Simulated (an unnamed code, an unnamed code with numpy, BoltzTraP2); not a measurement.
# BaTe: band edges, effective masses and transport, part 4 of 4

Aim: where do the bands of BaTe have their extrema, how heavy are electrons and holes, and what Seebeck coefficient follows?

unnamed code; DFT PBE, scalar-relativistic, plane waves, PAW.

So far, gap on the ground-state mesh (eV): step 2 (a first look on a coarse mesh) 1.42; step 3 (relaxing cell and atoms, k-mesh 8×8×8, smearing width 0.02 eV) 1.66; step 7 (k-mesh 8×8×8, smearing width 0.01 eV, other band count) 1.66. Also hole density-of-states mass at 300 K (m_e): step 8 (Boltzmann transport at constant relaxation time) 1.48.

The database entry behind the starting cell differs from later determinations by our own check (about 2.5 % short), so it need not match the best structure at ambient conditions.

**9. The same bands in BoltzTraP2 (continued)**

Resolved: 1.6 or more steps of the interpolation mesh to the thermal or Fermi wavevector, and some 400 points in the thermal shell; interpolated between the rows of .condtens and .halltens to the stated doping; x, y and z agree. Transport, by row:

| T (K) | doping (cm^-3, + holes) | mu - E_VBM (eV) | S x (uV/K) | sigma/tau x (1/(Ω m s)) | kappa_e/tau x (W/(m K s)) | R_H xyz, B along z (cm³/C) | resolved by the mesh |
| --- | --- | --- | --- | --- | --- | --- | --- |
| 300 | -1.00e21 | 1.996 | -28.7 | 6.20e19 | 4.45e14 | -0.00549 | yes |
| 300 | -3.00e20 | 1.811 | -67.4 | 2.01e19 | 1.36e14 | -0.0182 | yes |
| 300 | -1.00e20 | 1.725 | -124.1 | 6.80e18 | 4.32e13 | -0.0553 | no |
| 300 | -3.00e19 | 1.671 | -208 | 2.08e18 | 1.22e13 | -0.183 | yes |
| 300 | -1.00e19 | 1.635 | -296.9 | 6.99e17 | 3.93e12 | -0.546 | yes |
| 300 | -1.00e18 | 1.573 | -492.9 | 7.01e16 | 3.85e11 | -5.47 | yes |
| 300 | 1.00e18 | 0.0989 | 562.4 | 4.06e16 | 2.42e11 | 6.9 | yes |
| 300 | 1.00e19 | 0.0378 | 366.2 | 4.06e17 | 2.42e12 | 0.683 | yes |
| 300 | 3.00e19 | 0.0059 | 275.9 | 1.22e18 | 7.23e12 | 0.223 | yes |
| 300 | 1.00e20 | -0.0361 | 183 | 4.08e18 | 2.42e13 | 0.0636 | yes |
| 300 | 3.00e20 | -0.0915 | 108.6 | 1.20e19 | 7.55e13 | 0.0195 | yes |
| 300 | 1.00e21 | -0.1939 | 56.5 | 3.52e19 | 2.54e14 | 0.00567 | yes |
| 600 | -1.00e21 | 1.989 | -60.1 | 6.13e19 | 8.41e14 | -0.00551 | yes |
| 600 | -3.00e20 | 1.797 | -121.7 | 1.98e19 | 2.43e14 | -0.0183 | yes |
| 600 | -1.00e20 | 1.696 | -198.7 | 6.70e18 | 7.79e13 | -0.055 | yes |
| 600 | -3.00e19 | 1.617 | -294.9 | 2.03e18 | 2.29e13 | -0.183 | yes |
| 600 | -1.00e19 | 1.556 | -387.3 | 6.78e17 | 7.55e12 | -0.549 | yes |
| 600 | -1.00e18 | 1.434 | -584.6 | 6.79e16 | 7.51e11 | -5.49 | yes |
| 600 | 1.00e18 | 0.2607 | 662.5 | 3.84e16 | 4.50e11 | 6.18 | yes |
| 600 | 1.00e19 | 0.1407 | 464.7 | 3.84e17 | 4.52e12 | 0.617 | yes |
| 600 | 3.00e19 | 0.0819 | 371.3 | 1.15e18 | 1.36e13 | 0.205 | yes |
| 600 | 1.00e20 | 0.013 | 271.5 | 3.80e18 | 4.57e13 | 0.0605 | yes |
| 600 | 3.00e20 | -0.0613 | 187.5 | 1.11e19 | 1.40e14 | 0.0197 | yes |
| 600 | 1.00e21 | -0.1726 | 117.2 | 3.34e19 | 4.67e14 | 0.00577 | yes |
| 900 | -1.00e21 | 1.977 | -89 | 6.04e19 | 1.19e15 | -0.00551 | yes |
| 900 | -3.00e20 | 1.772 | -163 | 1.93e19 | 3.41e14 | -0.0183 | yes |
| 900 | -1.00e20 | 1.65 | -247.2 | 6.55e18 | 1.10e14 | -0.055 | yes |
| 900 | -3.00e19 | 1.544 | -346.8 | 1.98e18 | 3.27e13 | -0.183 | yes |
| 900 | -1.00e19 | 1.455 | -440.3 | 6.61e17 | 1.09e13 | -0.55 | yes |
| 900 | -1.00e18 | 1.274 | -638.1 | 6.61e16 | 1.08e12 | -5.5 | yes |
| 900 | 1.00e18 | 0.4512 | 730.7 | 3.46e16 | 6.25e11 | 6.1 | yes |
| 900 | 1.00e19 | 0.2721 | 532.7 | 3.45e17 | 6.21e12 | 0.61 | yes |
| 900 | 3.00e19 | 0.1856 | 438.8 | 1.03e18 | 1.86e13 | 0.203 | yes |
| 900 | 1.00e20 | 0.0879 | 337.7 | 3.41e18 | 6.19e13 | 0.0606 | yes |
| 900 | 3.00e20 | -0.0088 | 250.1 | 9.98e18 | 1.84e14 | 0.02 | yes |
| 900 | 1.00e21 | -0.136 | 167.9 | 3.07e19 | 5.78e14 | 0.00595 | yes |

Where its mesh resolves the carriers it lies within 3 µV/K of the own sums, in the mean over directions.

**10. Transport again, with the gap or the interpolation changed**

Another number of star functions tests whether the interpolation has settled.

This step: DFT PBE, scalar-relativistic, plane waves, PAW (unnamed code with numpy post-processing).

Numbers from this step:

```
hole density-of-states mass at 300 K     : 1.49 m_e, all valleys
electron density-of-states mass at 300 K : 0.978 m_e, all valleys; rough where light
```

Mean of the diagonal. Seebeck coefficient against n-type doping:

```csv
n-type doping (cm^-3),300 K (μV/K),600 K (μV/K),900 K (μV/K)
1.0e17,-691,-784,-834
1.0e18,-493,-586,-638
3.0e18,-399,-491,-544
1.0e19,-298,-388,-441
3.0e19,-210,-296,-347
1.0e20,-126,-199,-247
3.0e20,-67.8,-122,-163
1.0e21,-30,-60.2,-88.9
```

Mean of the diagonal. Seebeck coefficient against p-type doping:

```
p-type doping (cm^-3)  300 K (μV/K)  600 K (μV/K)  900 K (μV/K)
               1.0e17           759           860           918
               1.0e18           560           662           730
               3.0e18           466           567           636
               1.0e19           364           464           532
               3.0e19           273           370           438
               1.0e20           181           271           337
               3.0e20           108           187           250
               1.0e21          56.9           117           168
```

Settings: bands on 16×16×16 points, 404 star functions (2 a point), sums on 72×72×72; no shift of the gap.

For p-type 1e18 cm⁻³ at 900 K the Seebeck coefficient goes from 730 to 730 µV/K.

**11. Results**

* gap: 1.655 eV, indirect
* valence-band maximum: Γ
* conduction-band minimum: X
* electron masses (mₑ): 0.282, 0.282, 1.33
* electron valleys: 3
* hole masses along [100], from the top branch down (mₑ): 1.34, 1.34, 0.163
* hole masses along [111], from the top branch down (mₑ): 0.597, 0.597, 0.235
* Seebeck coefficient at 300 K, n-type 1e19 cm⁻³ (x, y, z): -298, -298, -298 µV/K
* Seebeck coefficient at 300 K, p-type 1e19 cm⁻³ (x, y, z): 364, 364, 364 µV/K

In words: BaTe has an indirect gap of 1.66 eV at this level, from Γ to X, with conductivity masses of 0.38 mₑ (from the curvature) for electrons and 0.68 mₑ (thermal average) for holes. The conduction valley is strongly anisotropic: its heaviest mass is 4.7 times its lightest. The valence top is 3-fold degenerate, so holes have several branches whose masses depend on direction. Spin–orbit coupling, left out here, would split a branch off, which lowers the hole density of states and the p-type Seebeck coefficient. At 1e20 cm⁻³ and 300 K the power factor over τ is larger for holes, by a factor of 1.3; equal relaxation times are assumed, which favours heavy bands. BoltzTraP2 and the finer own interpolation differ by 0 µV/K in the median over 35 shared points, 2 at most. Between 1e17 and 1e18 cm⁻³ the Seebeck coefficient of holes falls by 198 µV/K, the (k/e) ln 10 = 198 µV/K a decade of a non-degenerate gas. The Lorenz number goes from 1.94 there (1.86 for one parabolic band at constant τ) to 2.37 at 1e21 cm⁻³, near the degenerate limit of 2.44, in 1e-8 V²/K². Semilocal functionals usually give gaps that are too small, and light masses that are too light along with them. Spin–orbit coupling is left out, which can shift and split bands of the heavier elements.

Wall times in the study that this comes from, which may hold more runs than are used here (PBE, BaTe, 2 atoms), all on 2 threads of Arm Neoverse V2, shared host:

| program | run | k-mesh | cutoff | dense mesh | wall time |
| --- | --- | --- | --- | --- | --- |
| unnamed code | cell relaxation | 8×8×8 | 420 eV | – | 3.6 s |
| unnamed code | SCF, dense-mesh levels and bands, from a saved state | 8×8×8 | 420 eV | 16×16×16 | 7.5 s |
| BoltzTraP2 | BoltzTraP2 interpolation and integration | – | – | 16×16×16 | 4.8 s |

[Launcher and loader lines and one remark on files are left out of these logs.]

[Logs are printed without paths, hosts, clocks, repeated set-up lines and the standing remarks that a program may print on its own settings, such as how far it seeks lower states.]

[Hosts, paths, dates, database ids (printed as entryN), source tags and the programs' standing remarks are cut or masked in the printed files.]
